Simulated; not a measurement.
# Cu2O (Cuprite, Pn-3m): pressure against volume, fitted and tested on a withheld row

The database entry behind the starting cell differs from later determinations by our own check (0.1 to 0.3 % short, probably kX units), so it need not match the best structure at ambient conditions.

System: Cu2O (Cuprite, Pn-3m), 2 O and 4 Cu in the cell. From the study “Cu2O (Cuprite, Pn-3m): zone-centre modes under pressure”.

Method: DFT LDA, scalar-relativistic, plane waves, PAW; PAW set soft_1. Settings shared by all rows: cutoff 420 eV. The PAW files were made for PBE; the program adapts parts of them to the functional of the run, but their partial waves stay those of PBE, an approximation that was not tested in this session. Only the zone centre was solved, so an instability at another wavevector cannot show here.

Each row is one cell with its response, relaxed at fixed volume as far as symmetry leaves anything free; energies are extrapolated to zero smearing, and E0 is that at rest; shape and atoms are relaxed in each cell where symmetry leaves them free.

Computed values, one withheld:

| volume (Å³/atom) | pressure (GPa) |
| --- | --- |
| 10.836 | ? |
| 11.077 | 14.93 |
| 11.318 | 10.53 |
| 11.558 | 6.61 |
| 11.799 | 3.11 |
| 11.92 | 1.51 |
| 12.04 | 0.00 |
| 12.281 | -2.78 |
| 12.522 | -5.26 |
| 12.762 | -7.47 |

**Question.** Fit the rows given and predict the pressure at volume = 10.836 Å³/atom.

**Law.** The bulk modulus is B = −dP/d ln V, and it changes with volume, so the pressure is fitted as a parabola in u = ln(V/11.92). In symbols, P = c0 + c1 u + c2 u², with pressure in GPa.

**Fit.** Least squares on 9 rows gives c0 = 1.503, c1 = -155.774 and c2 = 364.976.

| volume (Å³/atom) | u | computed | fit | computed − fit |
| --- | --- | --- | --- | --- |
| 11.077 | -0.073347 | 14.93 | 14.892 | 0.038 |
| 11.318 | -0.051823 | 10.53 | 10.556 | -0.026 |
| 11.558 | -0.03084 | 6.61 | 6.654 | -0.044 |
| 11.799 | -0.010203 | 3.11 | 3.130 | -0.020 |
| 11.92 | 0 | 1.51 | 1.503 | 0.007 |
| 12.04 | 0.010017 | 0.00 | -0.021 | 0.021 |
| 12.281 | 0.029836 | -2.78 | -2.820 | 0.040 |
| 12.522 | 0.049269 | -5.26 | -5.286 | 0.026 |
| 12.762 | 0.068254 | -7.47 | -7.429 | -0.041 |

At V = 11.92, where u = 0, the slope gives B = −dP/d ln V = 156 GPa. The fit crosses zero pressure at u = 0.00988, V = 12.04 Å³/atom.

**Prediction.** At volume = 10.836 Å³/atom, u = -0.095344, so the law predicts 19.673 GPa. The computed value is 19.87 GPa, 0.197 above the prediction (1.0 % of it). The row lies beyond the fitted rows, so this is an extrapolation. The miss is 6.3 times the rms residual of the fit, 0.031.

Measured cost of this study's runs, whether or not they are used above (LDA, Cu2O, 6 atoms, cutoff 420 eV), all on 8 threads of AMD EPYC 7B13 (Zen 3), shared host:

| run | k-mesh | runs | wall time |
| --- | --- | --- | --- |
| cell relaxation | 6×6×6 | 1 | 3.7 s |
| cell relaxation | 8×8×8 | 2 | 2.4 to 4.4 s each |
| DFPT phonons and Raman tensors | 8×8×8 | 1 | 4 min |
| SCF | 8×8×8 | 9 | 1.2 to 1.5 s each |
| DFPT phonons | 8×8×8 | 9 | 54 to 61 s each |

[Hosts, paths, dates, database ids (printed as entryN), source tags and the programs' standing remarks are cut or masked in the printed files.]
